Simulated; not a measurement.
# The self-interstitial Zn_i (4-fold void) in ZnP2O6 (C2/c) at charge +2, part 2 of 2

One charge state (+2) of a self-interstitial in ZnP2O6 (C2/c), run in a cell of 72 host atoms with 1 Zn put in.

Plane-wave PAW DFT, PBEsol and LDA; relaxation and single points of a defect supercell at fixed charge in a uniform background.

So far: Set-up; Geometry, PBEsol.

### 3. Single point

Level of this step: plane-wave PAW DFT, PBEsol; single point of a charged defect supercell on the structure relaxed with PBEsol.

Defect states can disperse in a cell of this size, so the energy is taken again at a 2×2×2 shifted mesh, on the relaxed structure. This run also reports how far each state near the gap is spread.

The sampling is now a 2×2×2 shifted mesh.

Contents of qp2.point/input.yaml:

```yaml
crystal:
  checkpoint: "../qp2.relax.run"
  host: checkpoint
total_charge: 2
basis:
  ecutwfc: 420
  xc_grid: 2
hamiltonian:
  xc: pbesol
kpoints:
  mp_grid: { grid: [2, 2, 2], shift: [0.5, 0.5, 0.5] }
scf:
  occupations: { method: fermi_dirac, width: 0.01 }
  max_iter: 100
output:
  forces: true
  eigenvalues: true
  charged_corrections:
    epsilon: [2.92, 3.0, 2.95]
    static_epsilon: [[6.07, 0.0, -0.33], [0.0, 7.97, 0.0], [-0.33, 0.0, 7.91]]
    defect_position: [0.968488, 0.281512, 0.218488]
  eigenstates: { localisation: true }
  populations: true
  band_densities: [{ bands: [v1, v1] }, { bands: [c1, c1] }]
  write_density: true
  write_potential: true
  volumetric_format: npy
  elf: true
checkpoint:
  read: "../qp2.relax.run"
  write: "../qp2.point.run"
  compress: false
  write_wavefunctions: false
  write_every: 100000
```

Started as:

```bash
$ dft run input.yaml --threads 4 --pin off --max-ram 7536MiB --backend cpu --events-out ev --progress --plain --runs-dir out
```

Numbers of over 12 decimals in the logs are rounded to 6 here.

The program printed:

```text
[...]
crystal.checkpoint: the structure is that of <dir>, a `relax` run, at its step 8: its result, under pbesol at a charge of 2 e; 73 atoms read, 0 with a starting moment; crystal.structure_sha256 for this input is
[...]
Crystal: 73 atoms, lattice volume = 823.122 Å³
Basis set: ecut = 420 eV, 16069 PW (Γ), exchange–correlation on 144×128×180 points (8 copies of the dense FFT grid, shifted against one another)
Bands: 310, of which v1, the nominal top of the filled ones, is band 237 counted from 1 (236 counted from 0)
Symmetry: 1 space group operations
[...]
k-points: 4 of 8 (time reversal used)
[...]
Stability of the state it starts from, as read at its close in the unpolarized treatment: not read negative (Ritz values of 1 − χ₀K, real part plus size of imaginary part, from 1.1 to 1.1, by its mixing steps under no symmetry)
[...]
iter 1 solved again at ethr=6.89e-7 eV; its pass at ethr=3.10e-3 eV (dr2=3.26e-3 eV) is discarded
[...]
SCF iter   5: F=-68330.825103 eV  HF=-68330.825103 eV  |F-HF|=8.82e-9  |Δ(HF+E_count)|=   9.53e-8  Δρ=3.35e-6  dr2=8.69e-8  ethr=2.11e-11  ⟨swp⟩=13.5  Hψ=8975  notcnv=0
SCF 1 converged in 5 iterations: F = -68330.825103 eV  dr2 = 8.69e-8
[...]
SCF converged after 5 iterations
Free energy (F): -68330.825103 eV
[...]
Internal energy: -68330.825103 eV  (E = F + TS)
E sigma→0 (E₀):  -68330.825103 eV
Fermi energy:    6.970343 eV
[...]
--- Forces (eV/Å), atoms counted from 1 ---
  atom   1  Zn    -0.00209921    -0.01311356     0.00000051
  atom   2  Zn     0.00309030    -0.00376959    -0.00041237
  [... 16 atoms left out ...]
  atom  19  P     -0.00172084     0.00139329    -0.00166123
  [... 1 atom left out ...]
  atom  21  P      0.00784528    -0.00039122    -0.01007561
  [... 13 atoms left out ...]
  atom  35  O      0.00195193     0.00047994     0.00000773
  [... 1 atom left out ...]
  atom  37  O     -0.00407435     0.00286287     0.00949808
  [... 3 atoms left out ...]
  atom  41  O     -0.00496388     0.00470094     0.00693530
  [... 5 atoms left out ...]
  atom  47  O     -0.00719658     0.00473250     0.00588110
  [... 7 atoms left out ...]
  atom  55  O     -0.00012243    -0.00131833    -0.00595758
  [... 3 atoms left out ...]
  atom  59  O      0.00431275    -0.00387857    -0.00001314
  [... 3 atoms left out ...]
  atom  63  O      0.00075574    -0.00069058     0.00207824
  [... 9 atoms left out ...]
  atom  73  Zn    -0.00142304    -0.00520592    -0.00289389
  max |Σ_I F_I| component: 5.40e-5 eV/Å
--- Charged-cell corrections in eV (Makov–Payne, q = +2.000 e, ε = [2.920, 3.000, 2.950] of the electrons, [[6.070, 0.000, -0.330], [0.000, 7.970, 0.000], [-0.330, 0.000, 7.910]] with the ions) ---
[...]
F Makov-Payne    = n/a  (the rows are of the electrons' constant alone; dft place-levels tells what screens the charge)
[...]
--- Band table (eV) ---
[...]
[... further k-points left out ...]
--- Löwdin populations: 73 sites ---
  site symbol       q [e]
     0     Zn     10.4778
     1     Zn     10.4713
  [... 16 atoms left out ...]
    18      P      2.8277
  [... 1 atom left out ...]
    20      P      2.8275
  [... 13 atoms left out ...]
    34      O      6.9040
  [... 1 atom left out ...]
    36      O      6.9041
  [... 3 atoms left out ...]
    40      O      6.9384
  [... 5 atoms left out ...]
    46      O      6.9385
  [... 7 atoms left out ...]
    54      O      6.7218
  [... 3 atoms left out ...]
    58      O      6.7263
  [... 3 atoms left out ...]
    62      O      6.7262
  [... 9 atoms left out ...]
    72     Zn     10.4895
  spilling = 0.014909 (of n_electrons = 474.000000)
--- Band densities, each state counted as filled ---
  window                                       electrons  max residual (eV)  cut levels
  bands: [v1, v1]                               2.000000             3.1e-9           0
  bands: [c1, c1]                               2.000000             4.1e-4           0
```

It took 78 s on 4 threads of Intel Xeon Platinum 8259CL at 2.50GHz (Skylake/Cascade Lake), shared host; peak memory 4.7 GiB.

Under PBEsol at a 2×2×2 shifted mesh the largest force component on this structure is 0.02 eV/Å.

From eigenstates.tsv, first k-point; energies on the run's zero. The participation number counts the atoms that a state is spread over, of 73; bands count from 0.

```
spin  band  energy (eV)  occupation  participation  largest share on  share
both   231        4.384        2.00           35.3               O30   0.06
both   232        4.436        2.00           30.5               O30   0.10
both   233        4.475        2.00           24.9               O68   0.09
both   234        4.521        2.00           33.6               O48   0.06
both   235        4.561        2.00           36.1               O28   0.06
both   236        4.583        2.00           32.0               Zn6   0.06
both   237        9.342        0.00           18.4              Zn73   0.20
both   238       10.286        0.00           17.3              Zn73   0.21
both   239       10.960        0.00           31.4               Zn8   0.09
both   240       11.030        0.00           54.1               Zn7   0.06
both   241       11.123        0.00           48.0               Zn4   0.08
```

Under PBEsol at the first k-point of a 2×2×2 shifted mesh, the highest filled state is spread over 32 of 73 atoms, and the lowest empty one, 4.76 eV above it, is spread over 18 of 73 atoms.

Löwdin populations of the atoms near the centre, and their excess over far atoms of the same element, which can also hold differences between inequivalent host sites (the log counts sites from 0):

```
atom  distance from the centre (Å)  electrons  excess
Zn73                          0.67     10.489   0.016
 O35                          1.95      6.904   0.084
 O37                          1.96      6.904   0.084
 O63                          2.37      6.726  -0.094
 O59                          2.38      6.726  -0.094
 O47                          2.50      6.938   0.118
 O41                          2.50      6.938   0.118
 P19                          2.76      2.828   0.011
```

Smooth density of the highest filled band in the ac plane at fractional y = 0.282, through the centre, with atoms of P and O and Zn within 0.45 Å of it.

Values in units of 1e-2 Å⁻³, 13 rows by 16 columns, each cell a mean:
```
0.2 0.0 0.0 0.0 0.0 0.0 0.0 0.0 0.0 0.0 0.0 0.0 0.0 0.0 0.1 0.1
0.5 0.3 0.1 0.7 1.4 0.3 0.0 0.0 0.0 0.6 1.4 1.3 0.1 0.0 0.0 0.1
0.0 0.1 0.0 0.3 3.4 1.5 0.1 0.0 0.0 0.1 0.4 0.4 0.1 0.0 0.0 0.0
0.0 0.0 0.0 0.0 0.0 0.0 0.0 0.0 0.0 0.0 0.0 0.0 0.0 0.0 0.0 0.0
0.0 0.0 0.1 0.3 0.1 0.0 0.4 0.8 0.2 0.1 0.0 0.0 0.1 0.1 0.1 0.0
0.0 0.0 0.0 0.1 0.1 0.0 0.5 5.0 2.7 1.6 0.1 0.0 0.1 0.1 0.1 0.0
0.0 0.1 0.0 0.1 0.2 0.1 0.0 0.2 0.2 0.6 0.2 0.0 0.1 0.1 0.0 0.0
0.1 0.0 0.0 0.0 0.0 0.0 0.0 0.0 0.0 0.0 0.2 0.0 0.0 0.0 0.0 0.0
0.0 0.0 0.0 0.1 0.5 0.3 0.0 0.0 0.0 0.0 0.4 0.2 0.0 0.0 0.0 0.0
0.0 0.0 0.0 0.1 0.1 0.2 0.0 0.0 0.0 0.0 0.0 0.0 0.0 0.0 0.0 0.0
0.0 0.0 0.0 0.0 0.0 0.0 0.0 0.0 0.0 0.0 0.0 0.0 0.0 0.0 0.0 0.0
0.0 0.0 0.0 0.0 0.0 0.0 0.0 0.2 0.5 0.1 0.0 0.0 0.0 0.2 0.1 0.0
0.0 0.0 0.0 0.0 0.0 0.0 0.0 0.1 0.2 0.2 0.0 0.0 0.0 0.0 0.0 0.0
```
Columns run along a (10.2 Å), rows up along c (13.2 Å). Atoms in or near the plane, at fractional coordinates: P at (0.93, 0.47), P at (0.94, 0.96), O at (0.66, 0.35), O at (0.66, 0.85), O at (0.53, 0.05), O at (0.52, 0.55), Zn at (0.01, 0.26).

Smooth density of the lowest empty band in the ac plane at fractional y = 0.282, through the centre, with atoms of P and O and Zn within 0.45 Å of it.

Ten even steps from '_' (0.00 Å⁻³) to '@' (0.12 Å⁻³), each cell a mean:
```
__________________________________________________________
__________________________________________________________
__________________________________________________________
__________________________________________________________
__________________________________________________________
__________________________________________________________
__________________________________________________________
__________________________________________________________
__________________________________________________________
__________________________________________________________
__________________________________________________________
__________________________________________________________
________________________________________________________..
__________________________________________________________
__________________________________________________________
________________________________________..____....::::..__
::..__________________________________________..::==****--
::--::..________________________________________::++%%%%--
__::--::________________________________________..--**@@**
@@##++--..__________________________________________::++@@
++**++--..____________________________________________..--
..::::::..________________________________________________
__________________________________________________________
__________________________________________________________
```
Columns run along a (10.2 Å), rows up along c (13.2 Å). Atoms in or near the plane, at fractional coordinates: P at (0.93, 0.47), P at (0.94, 0.96), O at (0.66, 0.35), O at (0.66, 0.85), O at (0.53, 0.05), O at (0.52, 0.55), Zn at (0.01, 0.26).

ELF in the ac plane at fractional y = 0.282, through the centre, with atoms of P and O and Zn within 0.45 Å of it. It is the smooth field of the valence electrons, not physical close to the nuclei.

Values, 13 rows by 16 columns, each cell a mean:
```
0.42 0.21 0.09 0.06 0.11 0.15 0.05 0.05 0.27 0.51 0.46 0.14 0.08 0.26 0.27 0.37
0.73 0.34 0.08 0.40 0.45 0.22 0.04 0.01 0.19 0.74 0.66 0.67 0.23 0.02 0.13 0.58
0.27 0.19 0.05 0.44 0.79 0.78 0.38 0.02 0.02 0.28 0.64 0.76 0.52 0.05 0.01 0.10
0.00 0.02 0.13 0.16 0.21 0.33 0.19 0.03 0.01 0.01 0.03 0.08 0.12 0.11 0.03 0.00
0.00 0.02 0.17 0.33 0.21 0.08 0.28 0.64 0.54 0.18 0.01 0.07 0.55 0.78 0.61 0.15
0.07 0.05 0.01 0.06 0.09 0.06 0.23 0.71 0.73 0.64 0.11 0.03 0.17 0.55 0.74 0.34
0.34 0.26 0.07 0.06 0.18 0.18 0.04 0.20 0.53 0.54 0.29 0.07 0.17 0.35 0.19 0.22
0.58 0.16 0.08 0.21 0.18 0.12 0.05 0.02 0.23 0.70 0.67 0.37 0.06 0.07 0.31 0.71
0.48 0.27 0.13 0.67 0.75 0.53 0.13 0.01 0.09 0.59 0.70 0.82 0.46 0.03 0.10 0.32
0.05 0.10 0.06 0.26 0.58 0.69 0.35 0.02 0.01 0.04 0.25 0.38 0.21 0.03 0.11 0.10
0.10 0.12 0.20 0.39 0.18 0.09 0.10 0.24 0.18 0.03 0.01 0.12 0.44 0.44 0.18 0.10
0.04 0.05 0.10 0.32 0.29 0.10 0.28 0.79 0.76 0.52 0.06 0.08 0.55 0.80 0.75 0.21
0.23 0.20 0.04 0.03 0.08 0.06 0.07 0.42 0.69 0.73 0.26 0.04 0.12 0.41 0.54 0.29
```
Columns run along a (10.2 Å), rows up along c (13.2 Å). Atoms in or near the plane, at fractional coordinates: P at (0.93, 0.47), P at (0.94, 0.96), O at (0.66, 0.35), O at (0.66, 0.85), O at (0.53, 0.05), O at (0.52, 0.55), Zn at (0.01, 0.26).

### 4. Single point, LDA

LDA on the same structure is run to see how far the result rests on the functional, though not on the errors that semilocal functionals share; the sampling changes too, to one point at (¼, ¼, ¼), so differences hold both changes. This run also reports how far each state near the gap is spread.

The sampling is now one point at (¼, ¼, ¼).

qp2.lda/input.yaml, as its differences from qp2.point/input.yaml of step 3:

```diff
@@ -8,5 +8,5 @@
 hamiltonian:
-  xc: pbesol
+  xc: lda
 kpoints:
-  mp_grid: { grid: [2, 2, 2], shift: [0.5, 0.5, 0.5] }
+  mp_grid: { grid: [1, 1, 1], shift: [0.25, 0.25, 0.25] }
 scf:
@@ -27,6 +27,4 @@
   volumetric_format: npy
-  elf: true
 checkpoint:
-  read: "../qp2.relax.run"
-  write: "../qp2.point.run"
+  write: "../qp2.lda.run"
   compress: false
```

The program printed:

```text
[...]
Crystal: 73 atoms, lattice volume = 823.122 Å³
Basis set: ecut = 420 eV, 16069 PW (Γ), exchange–correlation on 144×128×180 points (8 copies of the dense FFT grid, shifted against one another)
Bands: 310, of which v1, the nominal top of the filled ones, is band 237 counted from 1 (236 counted from 0)
Symmetry: 1 space group operations
[...]
k-points: 1
[...]
SCF iter   1: F=—  HF=-67527.506286 eV  |F-HF|=—  |Δ(HF+E_count)|=         —  Δρ=1.15e-2  dr2=1.07e0  ethr=1.77e-3  ⟨swp⟩=7.0  Hψ=1561  notcnv=0  defer=27
[...]
SCF iter  10: F=-67527.135447 eV  HF=-67527.135447 eV  |F-HF|=2.47e-8  |Δ(HF+E_count)|=   2.08e-7  Δρ=2.63e-6  dr2=6.90e-8  ethr=2.11e-11  ⟨swp⟩=21.0  Hψ=3085  notcnv=0
SCF 1 converged in 10 iterations: F = -67527.135447 eV  dr2 = 6.90e-8
[...]
SCF converged after 10 iterations
Free energy (F): -67527.135447 eV
[...]
[... 9 atoms left out ...]
  atom  73  Zn    -0.00201367     0.20839855    -0.00203890
  max |Σ_I F_I| component: 8.27e-5 eV/Å
[...]
--- Band table (eV) ---
[...]
--- Löwdin populations: 73 sites ---
  site symbol       q [e]
     0     Zn     10.4890
     1     Zn     10.4828
[...]
18      P      2.8370
  [... 1 atom left out ...]
    20      P      2.8366
[...]
34      O      6.8961
  [... 1 atom left out ...]
    36      O      6.8961
[...]
40      O      6.9307
[...]
46      O      6.9309
  [... 7 atoms left out ...]
    54      O      6.7156
  [... 3 atoms left out ...]
    58      O      6.7201
  [... 3 atoms left out ...]
    62      O      6.7199
  [... 9 atoms left out ...]
    72     Zn     10.4994
  spilling = 0.015038 (of n_electrons = 474.000000)
--- Band densities, each state counted as filled ---
  window                                       electrons  max residual (eV)  cut levels
  bands: [v1, v1]                               2.000000             1.6e-9           0
  bands: [c1, c1]                               2.000000             3.6e-4           0
[key lines of the parts left out:]
Fermi energy:    6.666368 eV
```

It took 24 s on 4 threads; peak memory 1.7 GiB; 87 s of CPU time.

Under LDA at one point at (¼, ¼, ¼) the largest force component on this structure is 0.32 eV/Å, so it isn't at rest in these settings.

Under LDA at one point at (¼, ¼, ¼), the highest filled state is spread over 33 of 73 atoms, and the lowest empty one, 4.70 eV above it, is spread over 16 of 73 atoms.

Smooth density of the highest filled band in the ac plane at fractional y = 0.282, through the centre, with atoms of P and O and Zn within 0.45 Å of it.

Values in units of 1e-2 Å⁻³, 13 rows by 16 columns, each cell a mean:
```
0.3 0.1 0.0 0.0 0.0 0.0 0.0 0.0 0.0 0.0 0.1 0.0 0.0 0.0 0.1 0.1
0.8 0.4 0.1 0.8 1.6 0.3 0.0 0.0 0.0 0.7 1.7 1.4 0.1 0.0 0.0 0.1
0.0 0.1 0.0 0.4 4.4 2.1 0.1 0.0 0.0 0.1 0.6 0.5 0.1 0.0 0.0 0.0
0.0 0.0 0.0 0.0 0.0 0.1 0.0 0.0 0.0 0.0 0.0 0.0 0.0 0.0 0.0 0.0
0.0 0.0 0.1 0.3 0.1 0.0 0.4 0.6 0.3 0.1 0.0 0.0 0.1 0.1 0.1 0.0
0.0 0.0 0.0 0.1 0.1 0.0 0.6 5.4 3.3 1.9 0.2 0.0 0.0 0.1 0.0 0.0
0.0 0.0 0.0 0.0 0.1 0.0 0.0 0.3 0.3 0.5 0.3 0.0 0.1 0.1 0.0 0.0
0.0 0.0 0.0 0.0 0.0 0.0 0.0 0.0 0.0 0.1 0.2 0.1 0.0 0.0 0.0 0.0
0.0 0.0 0.0 0.1 0.6 0.2 0.0 0.0 0.0 0.1 0.9 0.5 0.0 0.0 0.0 0.0
0.0 0.0 0.0 0.0 0.1 0.2 0.0 0.0 0.0 0.0 0.0 0.0 0.0 0.0 0.0 0.0
0.0 0.0 0.0 0.0 0.0 0.0 0.0 0.0 0.0 0.0 0.0 0.0 0.0 0.0 0.0 0.0
0.0 0.0 0.0 0.0 0.0 0.0 0.0 0.2 0.3 0.1 0.0 0.0 0.1 0.5 0.1 0.0
0.0 0.0 0.0 0.0 0.0 0.0 0.0 0.1 0.1 0.1 0.0 0.0 0.0 0.0 0.0 0.0
```
Columns run along a (10.2 Å), rows up along c (13.2 Å). Atoms in or near the plane, at fractional coordinates: P at (0.93, 0.47), P at (0.94, 0.96), O at (0.66, 0.35), O at (0.66, 0.85), O at (0.53, 0.05), O at (0.52, 0.55), Zn at (0.01, 0.26).

From the caveats of place-levels on the PBEsol run of this state at a 2×2×2 shifted mesh, each cut to its opening words:

- charge +2: it parts from the run at its places by a charge that spreads by about 2.2 Å along one vector (1.2 Å or more is wide), by its potential at epsilon [2.92, 3, [...]
- charge +2: its displacements don't fall off away from the defect: farther atoms stand 0.041 Å off the host's places

### 5. What came out

```yaml
charge: +2
total_moment: none, the run has no spin polarisation
energy_gained_in_the_first_finished_relaxation_of_this_state_as_set_up: 4.77 eV, from the start as set up
largest_displacement_from_the_places_given_at_the_start_pbesol: 0.67 Å
neighbours_of_zn73_pbesol: O 1.95, O 1.95, O 2.00, O 2.00, O 2.93, O 2.93, Zn 2.97, Zn 2.97 Å
highest_filled_state_at_the_first_k_point_pbesol_2x2x2_shifted_mesh: spread over 32 of 73 atoms
lowest_empty_state_at_the_first_k_point_pbesol_2x2x2_shifted_mesh: 4.76 eV above it, spread over 18 of 73 atoms
highest_filled_state_at_the_first_k_point_lda_one_point_at: spread over 33 of 73 atoms
lowest_empty_state_at_the_first_k_point_lda_one_point_at: 4.70 eV above it, spread over 16 of 73 atoms
```

In words: At charge +2 the cell relaxes by 4.77 eV from its start (a figure that depends in part on that start) in its first finished relaxation; after the last one (PBEsol) atoms stand up to 0.67 Å from the places given at the start; at the first k-point (PBEsol, 2×2×2 shifted mesh) the highest filled state is spread over 32 of 73 atoms and the lowest empty one lies 4.76 eV above it. place-levels (PBEsol) holds charge +2 at 0 μB, and puts (+2/+1) at 3.70 eV (no change of the lowest state) above the valence top, with a gap of 4.82 eV. The energy fell by 4.769 eV from the randomly displaced start; against the sites as typed, Zn73 ends farthest off, by 0.67 Å, once the mean shift is taken out. Zn73 ends 0.67 Å from where it was put, so the defect's name tells the start alone. Against a neutral run at the same places, place-levels reads the difference in charge as wide (2.19 Å where it is widest against the cell, wide from 1.20 Å); the carrier so read can be that of either run. What this leaves open (PBEsol results): PBEsol makes the gap too small and tends to spread out bound carriers.

[Logs are printed without paths, hosts, clocks, repeated set-up lines and the standing remarks that a program may print on its own settings, such as how far it seeks lower states.]

[Hosts, paths, dates, database ids (printed as entryN), source tags and the programs' standing remarks are cut or masked in the printed files.]

[A defect's name tells the site on which it was built; relaxed atoms can leave that site.]

[For some hosts the program warned that the k-mesh of the response run may be too coarse for force constants and the static dielectric constant; such warnings are not shown here.]
